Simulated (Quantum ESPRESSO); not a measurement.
# CsI (Pm-3m): zone-centre phonons

Which modes does CsI (Pm-3m) have at the zone centre?

Method: DFT LDA, scalar-relativistic, plane waves, PseudoDojo norm-conserving pseudopotentials, in Quantum ESPRESSO 7.5.

Most raw output is cut from this account.

## 1. Starting point

Symmetry: Pm-3m, No. 221, cubic system. Conventional cell: a = 4.567 Å, b = 4.567 Å, c = 4.567 Å, α = 90.00°, β = 90.00°, γ = 90.00°. Cs has 8 I at 3.95 Å nearest. I has 8 Cs at 3.95 Å nearest. Farther neighbours and most contacts between anions are not listed.

## 2. A probe with smearing

A cheap run with smearing and empty bands tells whether the crystal has a gap, which decides between fixed occupations and smearing later on.

File probe.in:

```
&control
   calculation = 'scf'
   prefix = 'x'
   outdir = './tmp'
   pseudo_dir = './pseudo'
   tprnfor = .true.
   tstress = .true.
   verbosity = 'high'
/
&system
   ibrav = 0
   nat = 2
   ntyp = 2
   ecutwfc = 70.0
   occupations = 'smearing'
   smearing = 'gaussian'
   degauss = 0.01
/
&electrons
   conv_thr = 1.0d-07
   mixing_beta = 0.7
   electron_maxstep = 100
/
ATOMIC_SPECIES
 Cs    132.9055  Cs.upf
 I     126.9045  I.upf
CELL_PARAMETERS angstrom
     4.566700000    0.000000000    0.000000000
     0.000000000    4.566700000    0.000000000
     0.000000000    0.000000000    4.566700000
ATOMIC_POSITIONS crystal
 Cs     0.000000000   0.000000000   0.000000000
 I      0.500000000   0.500000000   0.500000000
K_POINTS automatic
 4 4 4 0 0 0
```

Started as:

```
$ OMP_NUM_THREADS=1 mpirun -n 4 pw.x -nk 4 -in probe.in > probe.out
```

The job ended after 12 s (4 MPI ranks of Intel Xeon at 2.50GHz (Skylake/Cascade Lake), shared host).

This step gave:

```
volume per atom   : 47.62 Å³
pressure          : -1.403 GPa
gap on the k-mesh : 3.523 eV
```

A gap of 3.5 eV opens on this mesh, so the crystal is taken as an insulator; the start stands at -1.4 GPa.

## 3. Relaxing the cell and atoms

The relaxation runs at a cutoff a fifth above that of the response, since stress converges more slowly with the basis than frequencies do. Forces and stress are brought to rest with tight thresholds.

File relax.in:

```
&control
   calculation = 'vc-relax'
   prefix = 'x'
   outdir = './tmp'
   pseudo_dir = './pseudo'
   tprnfor = .true.
   tstress = .true.
   forc_conv_thr = 2.0d-05
   etot_conv_thr = 1.0d-07
   nstep = 40
/
&system
   ibrav = 0
   nat = 2
   ntyp = 2
   ecutwfc = 84
   occupations = 'fixed'
   nbnd = 10
/
&electrons
   conv_thr = 1.0d-11
   mixing_beta = 0.7
   electron_maxstep = 100
/
&ions
/
&cell
   press_conv_thr = 0.2
/
ATOMIC_SPECIES
 Cs    132.9055  Cs.upf
 I     126.9045  I.upf
CELL_PARAMETERS angstrom
     4.566700000    0.000000000    0.000000000
     0.000000000    4.566700000    0.000000000
     0.000000000    0.000000000    4.566700000
ATOMIC_POSITIONS crystal
 Cs     0.000000000   0.000000000   0.000000000
 I      0.500000000   0.500000000   0.500000000
K_POINTS automatic
 4 4 4 0 0 0
```

Started as:

```
$ OMP_NUM_THREADS=1 mpirun -n 4 pw.x -nk 4 -in relax.in > relax.out
```

Run time: 3 min. Hardware: 4 MPI ranks; 9.2 min of CPU time.

The steps of the relaxation:

```tsv
step	energy less that of the first step (eV)	largest force (eV/Å)	pressure (GPa)	volume (Å³)
1	0.0000	0.0000	-1.40	95.24
2	-0.0058	0.0000	-1.33	94.56
3	-0.0139	0.0000	-1.23	93.55
4	-0.0246	0.0000	-1.06	92.04
5	-0.0373	0.0000	-0.76	89.82
6	-0.0477	0.0000	-0.23	86.55
7	-0.0485	0.0000	0.03	85.19
8	-0.0486	0.0000	0.00	85.33
9	-0.0486	0.0000	0.00	85.33
10	-0.0484	0.0000	0.00	85.33
```

```tsv
conventional cell, symmetrised	before	after	change
a (Å)	4.567	4.403	-3.6 %
b (Å)	4.567	4.403	-3.6 %
c (Å)	4.567	4.403	-3.6 %
volume (Å³/atom)	47.62	42.67	-10.4 %
```

Final coordinates:

```
Cs I
1.0
     4.40255    0.00000    0.00000
     0.00000    4.40255    0.00000
     0.00000    0.00000    4.40255
Cs I
1 1
Cartesian
  0.0000 0.0000 0.0000
  2.2013 2.2013 2.2013
```

The last row of the table of steps is pw.x's closing run on a basis chosen anew for the final cell, so its energy can jump.

Read from the output:

```
volume per atom   : 42.67 Å³
pressure          : -0.002 GPa
gap on the k-mesh : 3.802 eV
```

The volume changes by -10.4 % from the cell with which this run began.

## 4. Self-consistent run for the response

Perturbation theory inherits every error of the wavefunctions, so the threshold is set near the limit of the arithmetic. With a gap, occupations are fixed, which also allows the response to an electric field.

File scf.in:

```
&control
   calculation = 'scf'
   prefix = 'x'
   outdir = './tmp'
   pseudo_dir = './pseudo'
   tprnfor = .true.
   tstress = .true.
/
&system
   ibrav = 0
   nat = 2
   ntyp = 2
   ecutwfc = 70.0
   occupations = 'fixed'
   nbnd = 10
/
&electrons
   conv_thr = 1.0d-12
   mixing_beta = 0.7
   electron_maxstep = 100
/
ATOMIC_SPECIES
 Cs    132.9055  Cs.upf
 I     126.9045  I.upf
CELL_PARAMETERS angstrom
     4.402551270    0.000000000    0.000000000
     0.000000000    4.402551270    0.000000000
     0.000000000    0.000000000    4.402551270
ATOMIC_POSITIONS crystal
 Cs     0.000000000   0.000000000   0.000000000
 I      0.500000000   0.500000000   0.500000000
K_POINTS automatic
 4 4 4 0 0 0
```

Started as:

```
$ OMP_NUM_THREADS=1 mpirun -n 4 pw.x -nk 4 -in scf.in > scf.out
```

It took 20 s on 4 MPI ranks.

This step gave:

| Property | Result |
| --- | --- |
| pressure | -0.003000 GPa |

The cell stands at -0.0030 GPa, close enough for phonons.

## 5. Linear response at Γ

At q = 0 one unit cell holds all displacements; symmetry groups them into irreducible representations that are solved one by one. The response to a field gives ε∞ and the Born charges, which polar modes need.

File ph.in:

```
phonons
&inputph
   prefix = 'x'
   outdir = './tmp'
   fildyn = 'g.dyn'
   tr2_ph = 1.0d-18
   epsil = .true.
/
0.000000000000 0.000000000000 0.000000000000
```

Started as:

```
$ OMP_NUM_THREADS=1 mpirun -n 4 ph.x -nk 4 -in ph.in > ph.out
```

Wall time 3.1 min (4 MPI ranks); 10 min of CPU time.

This step gave:

- miss of the charge sum rule: 0.07480 e
- largest acoustic frequency at the zone centre before the sum rule: 0.45 cm⁻¹
- highest optical zone-centre mode (no LO-TO term): 67.8 cm⁻¹
- lowest optical zone-centre mode: 67.8 cm⁻¹
- mean high-frequency dielectric constant: 3.826
- largest Born charge in size (third of the trace): 1.396 e

Born charge (rows field, columns displacement), before the sum rule (e), principal values of the symmetric part by kind of site:

```tsv
atom	atoms with these values	low	middle	high	mean
Cs1	1	1.32	1.32	1.32	1.32
I2	1	-1.40	-1.40	-1.40	-1.40
```

In full for I2:

```
-1.40  0.00  0.00
 0.00 -1.40  0.00
 0.00  0.00 -1.40
```

High-frequency dielectric tensor:

```
3.83 0.00 0.00
0.00 3.83 0.00
0.00 0.00 3.83
```

The acoustic modes at Γ come out as far as 0.5 cm⁻¹ from zero, where they should vanish, a small numerical error; the Born charges miss their sum rule by 0.075 e, too much: mesh or cutoff is short for the field response.

## 6. Modes with the sum rule

A rigid shift of the crystal must cost nothing, but grids and finite bases break this; the acoustic sum rule is imposed before the matrix is diagonalised again. With Born charges the intensities follow, and the static dielectric tensor.

File dynmat.in:

```
&input
   fildyn = 'g.dyn'
   asr = 'simple'
   fileig = 'dynmat.eig'
   lperm = .true.
/
```

Started as:

```
$ dynmat.x -in dynmat.in > dynmat.out
```

The job ended after 0.85 s (1 thread).

Read from the output:

```
mean static dielectric constant : 7.391
```

Unit eigenvectors of the mass-weighted matrix after the sum rule; no LO-TO term. The modes at Γ (shares of kinetic energy by element, %):

```tsv
mode	frequency (cm⁻¹)	symmetry	Cs %	I %
1	0.0	acoustic	51	49
2	0.0	acoustic	51	49
3	0.0	acoustic	51	49
4	67.8	T1u	49	51
5	67.8	T1u	49	51
6	67.8	T1u	49	51
```

Displacements in mode 5 (67.8 cm⁻¹), the largest set to 1:
```
Cs1  0.00  0.00 -0.95
I2   0.00  0.00  1.00
```

Degenerate modes summed, no LO-TO term. Infrared lines, with heights relative to the strongest:

```tsv
position (cm⁻¹)	lines merged	label	IR intensity, relative
68	3	T1u	100
```

Static dielectric tensor (ions relaxed, fixed cell):

```
7.39 0.00 0.00
0.00 7.39 0.00
0.00 0.00 7.39
```

The rule moves no optical mode by more than 0.1 cm⁻¹.

## 7. The LO-TO splitting (1 0 0)

A longitudinal polar mode sets up a macroscopic field that stiffens it; the term hangs on the direction from which q goes to zero.

File dynmat.in:

```
&input
   fildyn = 'g.dyn'
   asr = 'simple'
   fileig = 'dynmat.eig'
   q(1) = 1.0
   q(2) = 0.0
   q(3) = 0.0
/
```

Started as:

```
$ dynmat.x -in dynmat.in > dynmat.out
```

Run time: 0.73 s. Hardware: 1 thread.

Read from the output:

```yaml
highest_mode_moved_by_the_lo_to_term: 94.23 cm⁻¹
```

Zone-centre frequencies as printed; negative means imaginary. Modes:

```tsv
mode	frequency (cm⁻¹)
1	0
2	0
3	0
4	67.8
5	67.8
6	94.23
```

The field moves one mode, from 68 to 94 cm⁻¹; the others stay.

## 8. Summary of results

| Item | Value |
| --- | --- |
| space group after relaxation | Pm-3m |
| volume per atom | 42.7 Å³ |
| gap on the k-mesh | 3.80 eV |
| highest optical zone-centre mode (no LO-TO term) | 67.8 cm⁻¹ |
| highest mode moved by the LO-TO term (probably not converged in the k mesh) | 94.2 cm⁻¹ |
| mean high-frequency dielectric constant (probably not converged in the k mesh) | 3.83 |
| largest Born charge in size (third of the trace) (probably not converged in the k mesh) | 1.40 e |
| mean static dielectric constant (probably not converged in the k mesh) | 7.39 |
| imaginary optical modes at the zone centre (no q mesh in this session) | none |

What this shows: At the LDA level the optical modes of CsI (Pm-3m) at the zone centre (no LO-TO term) lie at 68 cm⁻¹. Along the directions run, the highest mode that the macroscopic field moves lies at 94 cm⁻¹. Lattice motion raises the mean dielectric constant from 3.826 to 7.391. The Born charges miss their sum rule by 0.075 e, a sign that the k mesh or the cutoff is short for the field response. ε∞, the Born charges and what follows from them are probably not converged in the k mesh. The Lyddane-Sachs-Teller relation holds: (ωLO/ωTO)² is 1.93 and ε₀/ε∞ is 1.93. Left out of this account: PBE with PseudoDojo NC, since it is gradient-corrected and no frozen-mode check or second program bears its response out; PBEsol with PseudoDojo NC, since it is gradient-corrected and no frozen-mode check or second program bears its response out. What is said of the levels holds for those shown. These are harmonic frequencies at zero temperature: anharmonic shifts and linewidths and thermal expansion are left out. Spin-orbit coupling is left out, which can matter for the heavy elements here.

[Host names and launcher messages were left out of these logs when they were recorded.]

[Logs are printed without paths, hosts, clocks, repeated set-up lines and the standing remarks that a program may print on its own settings, such as how far it seeks lower states.]

[Hosts, paths, dates, database ids (printed as entryN), source tags and the programs' standing remarks are cut or masked in the printed files.]
